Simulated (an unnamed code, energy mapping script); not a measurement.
**EuNiGe3: J from the energies of magnetic orders**

How strongly do the moments of EuNiGe3 couple under PBE+U (6 eV)? The plan is to run several orders and fit a Heisenberg model.

Calculated with the unnamed code; PBE with U = 6 eV on Eu f, ortho-atomic projectors; plane waves, U on orthogonalised atomic orbitals unless named otherwise, collinear spin, no spin–orbit coupling.

## Step 1: Starting point

It takes space group I4mm (No. 107, tetragonal). The conventional cell has a = 4.332 Å, b = 4.332 Å, c = 9.813 Å, α = 90.00°, β = 90.00°, γ = 90.00°. Nearest to Eu lie 12 Ge at 3.17 to 3.30 Å and 5 Ni at 3.38 to 3.42 Å. Ni has 5 Ge at 2.33 to 2.37 Å and 5 Eu at 3.38 to 3.42 Å nearest. Nearest to Ge lie 2 Ni at 2.37 Å and 6 Ge at 2.70 to 3.06 Å and 4 Eu at 3.24 to 3.30 Å. Nearest to Ge lie 1 Ni at 2.33 Å and 4 Ge at 2.70 Å and 4 Eu at 3.17 Å. Farther neighbours are not listed.

The cell comes from a database of computed structures, and need not be the one that the compound takes in experiment.

A Hubbard U penalises fractional filling of the shell. It raises the cost of virtual hops to the neighbours, so couplings that rest on such hops usually weaken.

## Step 2: Run 1 (parallel; cell A, 10 atoms)

Each cell gets its own parallel run on the same mesh, so that most of the mesh error cancels in the differences.

The input, input.yaml:

```yaml
crystal:
  lattice:
    - [4.33152316, 0.0, 0.0]
    - [2.16576158, -2.16576158, -4.90647987]
    - [2.16576158, 6.49728474, -4.90647987]
  atoms:
    - { symbol: Eu, position: [0.00163299, 0.997550515, 0.999183505], spin: 7.0 }
    - { symbol: Eu, position: [0.00163299, 0.497550515, 0.499183505], spin: 7.0 }
    - { symbol: Ni, position: [0.34593768, 0.48109348, 0.82703116] }
    - { symbol: Ni, position: [0.34593768, 0.98109348, 0.32703116] }
    - { symbol: Ge, position: [0.74737291, 0.628940635, 0.876313545] }
    - { symbol: Ge, position: [0.74737291, 0.128940635, 0.376313545] }
    - { symbol: Ge, position: [0.24737291, 0.378940635, 0.126313545] }
    - { symbol: Ge, position: [0.24737291, 0.878940635, 0.626313545] }
    - { symbol: Ge, position: [0.58318451, 0.125223235, 0.708407745] }
    - { symbol: Ge, position: [0.58318451, 0.625223235, 0.208407745] }
magnetization:
  spin_polarized: true
kpoints:
  mp_grid: { grid: [11, 11, 11] }
hamiltonian:
  xc: pbe
  hubbard:
    sites:
      - { species: Eu, l: f, u_eff: 6.0 }
      - { site: 0, l: f, u_eff: 6.0, starting_ns: [{ spin: up, occupation_matrix: eu1_major }, { spin: down, occupation_matrix: eu1_minor }] }
      - { site: 1, l: f, u_eff: 6.0, starting_ns: [{ spin: up, occupation_matrix: eu1_major }, { spin: down, occupation_matrix: eu1_minor }] }
    projectors: ortho-atomic
    occupation_matrices:
      eu1_major:
        matrix:
          - [0.991, 0.0, 0.0, 0.0, 0.0, 0.0, 0.0]
          - [0.0, 0.989, 0.0, 0.0, 0.0, -0.004, 0.0]
          - [0.0, 0.0, 0.989, 0.0, 0.0, 0.0, 0.004]
          - [0.0, 0.0, 0.0, 0.99, 0.0, 0.0, 0.0]
          - [0.0, 0.0, 0.0, 0.0, 0.986, 0.0, 0.0]
          - [0.0, -0.004, 0.0, 0.0, 0.0, 0.989, 0.0]
          - [0.0, 0.0, 0.004, 0.0, 0.0, 0.0, 0.989]
      eu1_minor:
        matrix:
          - [0.002, 0.0, 0.0, 0.0, 0.0, 0.0, 0.0]
          - [0.0, 0.002, 0.0, 0.0, 0.0, 0.0, 0.0]
          - [0.0, 0.0, 0.002, 0.0, 0.0, 0.0, 0.0]
          - [0.0, 0.0, 0.0, 0.003, 0.0, 0.0, 0.0]
          - [0.0, 0.0, 0.0, 0.0, 0.002, 0.0, 0.0]
          - [0.0, 0.0, 0.0, 0.0, 0.0, 0.002, 0.0]
          - [0.0, 0.0, 0.0, 0.0, 0.0, 0.0, 0.002]
scf:
  occupations: { method: fermi_dirac, width: 0.1 }
output:
  eigenvalues: true
```

Run with:

```sh
> dft run input.yaml --threads 8 --pin off --max-ram 61440MiB --backend cuda --events-out ev --progress --plain --runs-dir out --max-vram 78GiB
```

Numbers of over 12 decimals in the logs are rounded to 6 here.

What it wrote:

```text
Engine: dft, aarch64-unknown-linux-gnu
Pseudopotentials: kind: paw
Pseudopotential: Eu, paw, valence charge 17, recommended cutoff 420 eV (normal), Eu.paw
Pseudopotential: Ni, paw, valence charge 18, recommended cutoff 420 eV (normal), Ni.paw
Pseudopotential: Ge, paw, valence charge 14, recommended cutoff 420 eV (normal), Ge.paw
Functional definition: PBE
  parameter kappa = 0.804
  parameter beta = 0.066725
  exchange = pbe_x(kappa = kappa, mu = beta*pi^2/3)
  correlation = pbe_c(beta = beta)
[...]
Crystal: 10 atoms, lattice volume = 184.112 Å³
Basis set: ecut = 420 eV, 3569 PW (Γ)
Bands: 101, of which v1, the nominal top of the filled ones, is band 77 counted from 1 (76 counted from 0)
Symmetry: 4 space group operations
Space group: I4mm (ITA 107), of the structure as read, at distance tolerance 5.7e-5 Å
Magnetic group: BNS 107.227 (UNI 887), of the structure as read, at distance tolerance 5.7e-5 Å
k-points: 366 of 1331 (time reversal used)
Non-local potential: Eu, projectors of the file, l = 0: 3, l = 1: 2, l = 2: 2, l = 3: 3
Non-local potential: Ni, projectors of the file, l = 0: 3, l = 1: 2, l = 2: 3, l = 3: 1
Non-local potential: Ge, projectors of the file, l = 0: 2, l = 1: 2, l = 2: 3, l = 3: 1
PAW form: soft (Blöchl's): semilocal exchange-correlation on the pseudo side does not see the compensation charge
PAW one-centre angular grid: Eu, 590 points (default); XC on 64 Gauss nodes
PAW one-centre angular grid: Ni, 590 points (default); XC on 64 Gauss nodes
PAW one-centre angular grid: Ge, 590 points (default); XC on 64 Gauss nodes
Initial density: superposition of atomic densities (chi_scale 0.1, normalization cell)
Starting moments: Σ|m| = 14 μB on 2 of 10 sites
Initial wavefunctions: pseudopotential atomic-orbital guess
[...]
Functional: x = pbe(κ = 0.804, μ = 0.219515), c = pbe(β = 0.066725)
SCF iter   1: F=—  HF=-54985.597026 eV  |F-HF|=—  |Δ(HF+E_count)|=         —  Δρ=2.18e-1 (↑2.18e-1 ↓1.70e-1)  dr2=2.52e1  dr2_m=5.88e1  M=14.431 μB ∫|m|=14.807 μB  β_m=1.00  ethr=3.10e-3  ⟨swp⟩=5.8  Hψ=249200  notcnv=0  defer=110
preconditioner: auto → Kerker (q_TF=auto, 2.648 Å⁻¹)  [metal: Δε(μ)=0.003 eV  Ē_g=18.154 eV  σ=0.100 eV  W_gap=0.01  n_scr=60 (ndim 8)  ℏωp=31.7 eV  f_vac=0.000  D(μ)=2.94/eV (n_scr^D=18)]
spin=Collinear: Kerker preconditioning applied to the charge; magnetization (m = ρ↑ − ρ↓) channel mixes plain (no charge-response kernel on spin).
SCF iter   2: F=—  HF=-54970.563801 eV  |F-HF|=—  |Δ(HF+E_count)|=    1.50e1  Δρ=4.67e-2 (↑4.67e-2 ↓3.00e-2)  dr2=3.90e0  dr2_m=1.12e0  M=14.068 μB ∫|m|=14.579 μB  β_m=1.00  ethr=3.10e-3  ⟨swp⟩=3.1  Hψ=183394  notcnv=0  defer=7234
[...]
SCF iter  12: F=—  HF=-54986.722554 eV  |F-HF|=—  |Δ(HF+E_count)|=   1.50e-2  Δρ=1.36e-4 (↑1.23e-4 ↓1.36e-4)  dr2=5.37e-5  dr2_m=1.01e-5  M=13.911 μB ∫|m|=14.333 μB  β_m=0.30  ethr=4.35e-7  ⟨swp⟩=2.0  Hψ=123591  notcnv=0  defer=6921
Mixer restart at iter 12: flushing history
spin-set hold released at iteration 12 (settled: charge residual and site-moment steps within their bounds): the magnetisation degrees of freedom join the quasi-Newton model from the next iteration; the mixer history was flushed
SCF iter  13: F=—  HF=-54986.729388 eV  |F-HF|=—  |Δ(HF+E_count)|=   6.83e-3  Δρ=1.33e-4 (↑6.36e-5 ↓1.33e-4)  dr2=2.13e-5  dr2_m=1.19e-5  M=13.911 μB ∫|m|=14.333 μB  β_m=0.65  ethr=3.49e-8  ⟨swp⟩=2.4  Hψ=122536  notcnv=0  defer=6921
SCF iter  14: F=—  HF=-54986.736597 eV  |F-HF|=—  |Δ(HF+E_count)|=   7.21e-3  Δρ=7.60e-4 (↑7.60e-4 ↓6.50e-4)  dr2=2.43e-3  dr2_m=7.38e-5  M=13.909 μB ∫|m|=14.332 μB  β_m=0.46  ethr=1.38e-8  ⟨swp⟩=3.0  Hψ=175735  notcnv=0  defer=6921
SCF iter  15: F=—  HF=-54986.736349 eV  |F-HF|=—  |Δ(HF+E_count)|=   2.48e-4  Δρ=2.16e-4 (↑2.16e-4 ↓1.71e-4)  dr2=1.09e-4  dr2_m=3.00e-5  M=13.910 μB ∫|m|=14.331 μB  β_m=0.46  ethr=1.38e-8  ⟨swp⟩=3.0  Hψ=141953  notcnv=0  defer=6921
SCF iter  16: F=—  HF=-54986.736338 eV  |F-HF|=—  |Δ(HF+E_count)|=   1.09e-5  Δρ=7.25e-5 (↑7.25e-5 ↓6.25e-5)  dr2=5.99e-7  dr2_m=7.59e-6  M=13.910 μB ∫|m|=14.332 μB  β_m=0.66  ethr=1.38e-8  ⟨swp⟩=2.0  Hψ=122417  notcnv=0  defer=6921
[...]
SCF 1 converged in 19 iterations: F = -54986.736346 eV  dr2 = 1.42e-8
[...]
SCF converged after 19 iterations
[...]
electrons in the specified blocks: 13.8760 specified, 13.8704 found
  site 1 (l=f) ↓: largest change of an orbital's occupation 0.0009; electrons 0.0150 specified, 0.0130 found; spectral distance 0.0013
  site 0 (l=f) ↓: largest change of an orbital's occupation 0.0009; electrons 0.0150 specified, 0.0130 found; spectral distance 0.0013
  site 0 (l=f) ↑: largest change of an orbital's occupation 0.0006; electrons 6.9230 specified, 6.9222 found; spectral distance 0.0010
  site 1 (l=f) ↑: largest change of an orbital's occupation 0.0006; electrons 6.9230 specified, 6.9222 found; spectral distance 0.0010
--- Band table (eV; the first three rows and the last of 732) ---
  k-point 0 ↑: bands = ["-90.1328", "-90.1328", "-50.5595", "-50.5594", "-50.5593", "-50.5593", "-50.5022", "-50.5022", "-26.9628", "-26.9595", "-11.3274", "-11.3217", "-11.3076", "-11.3042", "-11.3032", "-11.3030", "-11.3029", "-11.2881", "-11.2717", "-11.2661", "-11.2526", "-11.2218", "-11.2196", "-11.2156", "-11.2105", "-11.1977", "-11.1972", "-11.1914", "-11.1878", "-11.1875", "-11.1872", "-11.1718", "-11.1611",  [...]
  k-point 1 ↑: bands = ["-90.1328", "-90.1328", "-50.5595", "-50.5594", "-50.5593", "-50.5593", "-50.5022", "-50.5022", "-26.9627", "-26.9595", "-11.3274", "-11.3212", "-11.3101", "-11.3043", "-11.3029", "-11.3028", "-11.3003", "-11.2882", "-11.2720", "-11.2703", "-11.2483", "-11.2215", "-11.2194", "-11.2153", "-11.2108", "-11.1987", "-11.1973", "-11.1921", "-11.1883", "-11.1873", "-11.1866", "-11.1720", "-11.1610",  [...]
  k-point 2 ↑: bands = ["-90.1328", "-90.1328", "-50.5595", "-50.5594", "-50.5593", "-50.5593", "-50.5022", "-50.5022", "-26.9625", "-26.9597", "-11.3273", "-11.3196", "-11.3139", "-11.3045", "-11.3028", "-11.3016", "-11.2963", "-11.2886", "-11.2777", "-11.2730", "-11.2405", "-11.2206", "-11.2185", "-11.2145", "-11.2117", "-11.2010", "-11.1979", "-11.1941", "-11.1896", "-11.1876", "-11.1846", "-11.1725", "-11.1607",  [...]
  k-point 365 ↓: bands = ["-90.1617", "-90.1617", "-50.5832", "-50.5832", "-50.5832", "-50.5831", "-50.5403", "-50.5403", "-23.8450", "-23.8406", "-11.3169", "-11.3167", "-11.3135", "-11.3089", "-11.3051", "-11.3034", "-11.2923", "-11.2833", "-11.2732", "-11.2633", "-11.2629", "-11.2521", "-11.2435", "-11.2178", "-11.2146", "-11.2015", "-11.1925", "-11.1891", "-11.1881", "-11.1813", "-11.1804", "-11.1752", "-11.1751" [...]
Occupation matrices written to <dir>
```

It took 27 s on 1 × NVIDIA GB200 with 8 threads of Arm Neoverse V2, shared host; peak memory 3.7 GiB; 2.8 min of CPU time.

Spin moment in the sphere by atom:

```
atom  spin moment in the sphere (μB)
 Eu1                            6.89
 Eu2                            6.89
 Ni3                           -0.03
 Ni4                           -0.03
 Ge5                           -0.01
 Ge6                           -0.01
 Ge7                           -0.01
 Ge8                           -0.01
 Ge9                           -0.01
Ge10                           -0.01
```

The run ends ferromagnetic.

## Step 3: Order 2: compensated +−, cell A of 10 atoms

This order reverses 2 of the 4 neighbours at 4.33 Å, 4 of the 8 neighbours at 5.78 Å and 4 of the 4 neighbours at 6.13 Å, counted for an average magnetic atom.

input.yaml, as its differences from that of step 2:

```diff
@@ -7,3 +7,3 @@
     - { symbol: Eu, position: [0.00163299, 0.997550515, 0.999183505], spin: 7.0 }
-    - { symbol: Eu, position: [0.00163299, 0.497550515, 0.499183505], spin: 7.0 }
+    - { symbol: Eu, position: [0.00163299, 0.497550515, 0.499183505], spin: -7.0 }
     - { symbol: Ni, position: [0.34593768, 0.48109348, 0.82703116] }
@@ -26,3 +26,3 @@
       - { site: 0, l: f, u_eff: 6.0, starting_ns: [{ spin: up, occupation_matrix: eu1_major }, { spin: down, occupation_matrix: eu1_minor }] }
-      - { site: 1, l: f, u_eff: 6.0, starting_ns: [{ spin: up, occupation_matrix: eu1_major }, { spin: down, occupation_matrix: eu1_minor }] }
+      - { site: 1, l: f, u_eff: 6.0, starting_ns: [{ spin: up, occupation_matrix: eu1_minor }, { spin: down, occupation_matrix: eu1_major }] }
     projectors: ortho-atomic
```

What it wrote:

```text
[...]
Crystal: 10 atoms, lattice volume = 184.112 Å³
Basis set: ecut = 420 eV, 3569 PW (Γ)
Bands: 101, of which v1, the nominal top of the filled ones, is band 77 counted from 1 (76 counted from 0)
Symmetry: 2 space group operations
[...]
k-points: 366 of 1331 (time reversal used)
[...]
Starting moments: Σ|m| = 14 μB on 2 of 10 sites
Starting magnetic order: antiferromagnet; a translation exchanges its spin sublattices: spin-degenerate at every k-point
[...]
the translation (0, 0.5, 0.5) carries every atom to within crystal.symmetry.tolerance of an atom of its element with the starting moment reversed, but both spin channels are solved: the dense algebra is the device's
SCF iter   1: F=—  HF=-54985.664495 eV  |F-HF|=—  |Δ(HF+E_count)|=         —  Δρ=1.95e-1 (↑1.95e-1 ↓1.95e-1)  dr2=2.52e1  dr2_m=5.88e1  M=-0.000 μB ∫|m|=14.813 μB  β_m=1.00  ethr=3.10e-3  ⟨swp⟩=5.6  Hψ=250918  notcnv=0  defer=1762
[...]
SCF iter   2: F=—  HF=-54970.554461 eV  |F-HF|=—  |Δ(HF+E_count)|=    1.51e1  Δρ=3.89e-2 (↑3.89e-2 ↓3.89e-2)  dr2=3.83e0  dr2_m=1.12e0  M=0.000 μB ∫|m|=14.537 μB  β_m=1.00  ethr=3.10e-3  ⟨swp⟩=3.0  Hψ=208096  notcnv=0  defer=8680
[...]
SCF iter   9: F=—  HF=-54986.619041 eV  |F-HF|=—  |Δ(HF+E_count)|=   1.36e-1  Δρ=1.56e-3 (↑1.56e-3 ↓1.56e-3)  dr2=1.33e-2  dr2_m=1.28e-4  M=-0.000 μB ∫|m|=14.286 μB  β_m=0.30  ethr=7.04e-6  ⟨swp⟩=2.0  Hψ=93876  notcnv=0  defer=8638
[...]
spin-set hold released at iteration 9 (site moments contracting): the magnetisation degrees of freedom join the quasi-Newton model from the next iteration; the mixer history was flushed
SCF iter  10: F=—  HF=-54986.678650 eV  |F-HF|=—  |Δ(HF+E_count)|=   5.96e-2  Δρ=5.03e-4 (↑5.03e-4 ↓5.03e-4)  dr2=5.53e-4  dr2_m=2.04e-4  M=-0.000 μB ∫|m|=14.288 μB  β_m=0.58  ethr=7.04e-6  ⟨swp⟩=2.0  Hψ=117943  notcnv=0  defer=8638
[...]
SCF iter  12: F=—  HF=-54986.736459 eV  |F-HF|=—  |Δ(HF+E_count)|=   2.64e-2  Δρ=2.33e-4 (↑2.33e-4 ↓2.33e-4)  dr2=6.91e-5  dr2_m=7.72e-5  M=-0.000 μB ∫|m|=14.288 μB  β_m=0.76  ethr=3.59e-7  ⟨swp⟩=3.0  Hψ=175381  notcnv=0  defer=8690
[...]
SCF 1 converged in 19 iterations: F = -54986.737102 eV  dr2 = 2.69e-8
[...]
SCF converged after 19 iterations
[...]
electrons in the specified blocks: 13.8760 specified, 13.8708 found
[...]
--- Band table (eV; the first three rows and the last of 732) ---
[...]
Occupation matrices written to <dir>
```

Elapsed: 26 s, on 1 × NVIDIA GB200 with 8 threads; peak memory 3.7 GiB.

Spin moment in the sphere by atom:

| atom | spin moment in the sphere (μB) |
| --- | --- |
| Eu1 | 6.89 |
| Eu2 | -6.89 |
| Ni3 | 0.00 |
| Ni4 | 0.00 |
| Ge5 | 0.00 |
| Ge6 | 0.00 |
| Ge7 | 0.00 |
| Ge8 | 0.00 |
| Ge9 | 0.00 |
| Ge10 | 0.00 |

The run ends antiferromagnetic, 0.42 meV a magnetic atom below the parallel order of its cell (energies taken at zero occupation width, not the printed F).

## Step 4: Order 3: parallel, cell B of 10 atoms

A new cell needs its own zero of energy.

This run holds the same structure in another cell (b 5.784 → 4.332 Å, c 8.425 → 9.813 Å, α 72.5 → 90.0°, β 75.1 → 90.0°, γ 68.0 → 90.0°).

The input, input.yaml:

```yaml
crystal:
  lattice:
    - [0.0, -4.33152316, 0.0]
    - [-4.33152316, 0.0, 0.0]
    - [0.0, 0.0, -9.81295974]
  atoms:
    - { symbol: Eu, position: [0.5, 0.5, 0.49836701], spin: 7.0 }
    - { symbol: Eu, position: [0.0, 0.0, 0.99836701], spin: 7.0 }
    - { symbol: Ni, position: [0.5, 0.5, 0.15406232] }
    - { symbol: Ni, position: [0.0, 0.0, 0.65406232] }
    - { symbol: Ge, position: [0.5, 0.0, 0.25262709] }
    - { symbol: Ge, position: [0.0, 0.5, 0.75262709] }
    - { symbol: Ge, position: [0.0, 0.5, 0.25262709] }
    - { symbol: Ge, position: [0.5, 0.0, 0.75262709] }
    - { symbol: Ge, position: [0.5, 0.5, 0.91681549] }
    - { symbol: Ge, position: [0.0, 0.0, 0.41681549] }
magnetization:
  spin_polarized: true
kpoints:
  mp_grid: { grid: [10, 10, 5] }
hamiltonian:
  xc: pbe
  hubbard:
    sites:
      - { species: Eu, l: f, u_eff: 6.0 }
      - { site: 0, l: f, u_eff: 6.0, starting_ns: [{ spin: up, occupation_matrix: eu1_major }, { spin: down, occupation_matrix: eu1_minor }] }
      - { site: 1, l: f, u_eff: 6.0, starting_ns: [{ spin: up, occupation_matrix: eu1_major }, { spin: down, occupation_matrix: eu1_minor }] }
    projectors: ortho-atomic
    occupation_matrices:
      eu1_major:
        matrix:
          - [0.991, 0.0, 0.0, 0.0, 0.0, 0.0, 0.0]
          - [0.0, 0.989, 0.0, 0.0, 0.0, -0.004, 0.0]
          - [0.0, 0.0, 0.989, 0.0, 0.0, 0.0, 0.004]
          - [0.0, 0.0, 0.0, 0.99, 0.0, 0.0, 0.0]
          - [0.0, 0.0, 0.0, 0.0, 0.986, 0.0, 0.0]
          - [0.0, -0.004, 0.0, 0.0, 0.0, 0.989, 0.0]
          - [0.0, 0.0, 0.004, 0.0, 0.0, 0.0, 0.989]
      eu1_minor:
        matrix:
          - [0.002, 0.0, 0.0, 0.0, 0.0, 0.0, 0.0]
          - [0.0, 0.002, 0.0, 0.0, 0.0, 0.0, 0.0]
          - [0.0, 0.0, 0.002, 0.0, 0.0, 0.0, 0.0]
          - [0.0, 0.0, 0.0, 0.003, 0.0, 0.0, 0.0]
          - [0.0, 0.0, 0.0, 0.0, 0.002, 0.0, 0.0]
          - [0.0, 0.0, 0.0, 0.0, 0.0, 0.002, 0.0]
          - [0.0, 0.0, 0.0, 0.0, 0.0, 0.0, 0.002]
scf:
  occupations: { method: fermi_dirac, width: 0.1 }
output:
  eigenvalues: true
```

What it wrote:

```text
[...]
Crystal: 10 atoms, lattice volume = 184.112 Å³
Basis set: ecut = 420 eV, 3569 PW (Γ)
Bands: 101, of which v1, the nominal top of the filled ones, is band 77 counted from 1 (76 counted from 0)
Symmetry: 16 space group operations
[...]
k-points: 63 of 500 (time reversal used)
[...]
Starting moments: Σ|m| = 14 μB on 2 of 10 sites
[...]
SCF iter  16: F=—  HF=-54986.735082 eV  |F-HF|=—  |Δ(HF+E_count)|=   1.14e-5  Δρ=7.70e-5 (↑7.70e-5 ↓6.47e-5)  dr2=7.13e-7  dr2_m=8.38e-6  M=13.908 μB ∫|m|=14.334 μB  β_m=0.67  ethr=1.25e-8  ⟨swp⟩=2.0  Hψ=22180  notcnv=0  defer=1006
[...]
SCF 1 converged in 19 iterations: F = -54986.735090 eV  dr2 = 1.50e-8
[...]
SCF converged after 19 iterations
[...]
electrons in the specified blocks: 13.8760 specified, 13.8703 found
[...]
--- Band table (eV; the first three rows and the last of 126) ---
[...]
Occupation matrices written to <dir>
```

Elapsed: 2.8 s, on 1 × NVIDIA GB200 with 8 threads; peak memory 1.6 GiB.

The run ends ferromagnetic. For each magnetic atom its energy differs from the parallel run of the first cell by 1.19 meV, an error that one common reference would have brought in.

## Step 5: Order 4: compensated +−, cell B of 10 atoms

This order reverses 0 of the 4 neighbours at 4.33 Å, 8 of the 8 neighbours at 5.78 Å and 0 of the 4 neighbours at 6.13 Å, counted for an average magnetic atom.

input.yaml, as its differences from that of step 4:

```diff
@@ -7,3 +7,3 @@
     - { symbol: Eu, position: [0.5, 0.5, 0.49836701], spin: 7.0 }
-    - { symbol: Eu, position: [0.0, 0.0, 0.99836701], spin: 7.0 }
+    - { symbol: Eu, position: [0.0, 0.0, 0.99836701], spin: -7.0 }
     - { symbol: Ni, position: [0.5, 0.5, 0.15406232] }
@@ -26,3 +26,3 @@
       - { site: 0, l: f, u_eff: 6.0, starting_ns: [{ spin: up, occupation_matrix: eu1_major }, { spin: down, occupation_matrix: eu1_minor }] }
-      - { site: 1, l: f, u_eff: 6.0, starting_ns: [{ spin: up, occupation_matrix: eu1_major }, { spin: down, occupation_matrix: eu1_minor }] }
+      - { site: 1, l: f, u_eff: 6.0, starting_ns: [{ spin: up, occupation_matrix: eu1_minor }, { spin: down, occupation_matrix: eu1_major }] }
     projectors: ortho-atomic
```

What it wrote:

```text
[...]
Crystal: 10 atoms, lattice volume = 184.112 Å³
Basis set: ecut = 420 eV, 3569 PW (Γ)
Bands: 101, of which v1, the nominal top of the filled ones, is band 77 counted from 1 (76 counted from 0)
Symmetry: 8 space group operations
[...]
k-points: 63 of 500 (time reversal used)
[...]
Starting moments: Σ|m| = 14 μB on 2 of 10 sites
[...]
SCF iter  14: F=—  HF=-54986.739864 eV  |F-HF|=—  |Δ(HF+E_count)|=   8.83e-3  Δρ=2.54e-3 (↑2.54e-3 ↓2.52e-3)  dr2=3.59e-2  dr2_m=2.11e-5  M=-0.001 μB ∫|m|=14.315 μB  β_m=0.40  ethr=8.31e-8  ⟨swp⟩=3.1  Hψ=30624  notcnv=0  defer=1010  recentre
[...]
SCF 1 converged in 20 iterations: F = -54986.737823 eV  dr2 = 2.38e-8
[...]
SCF converged after 20 iterations
[...]
electrons in the specified blocks: 13.8760 specified, 13.8701 found
[...]
--- Band table (eV; the first three rows and the last of 126) ---
[...]
Occupation matrices written to <dir>
```

The job ended after 3.2 s (1 × NVIDIA GB200 with 8 threads; peak memory 1.6 GiB).

The run ends antiferromagnetic, 1.58 meV a magnetic atom below the parallel order of its cell (energies taken at zero occupation width, not the printed F).

[end of part 1 of 2]

[Logs and program files are shortened in this print: banners, set-up blocks, solver, clock and traceback lines can be left out without a mark of their own.]

[Logs are printed without paths, hosts, clocks, repeated set-up lines and the standing remarks that a program may print on its own settings, such as how far it seeks lower states.]

[Hosts, paths, dates, database ids (printed as entryN), source tags and the programs' standing remarks are cut or masked in the printed files.]

[Where a cell is said to come from a database of computed structures, the database is the Materials Project.]
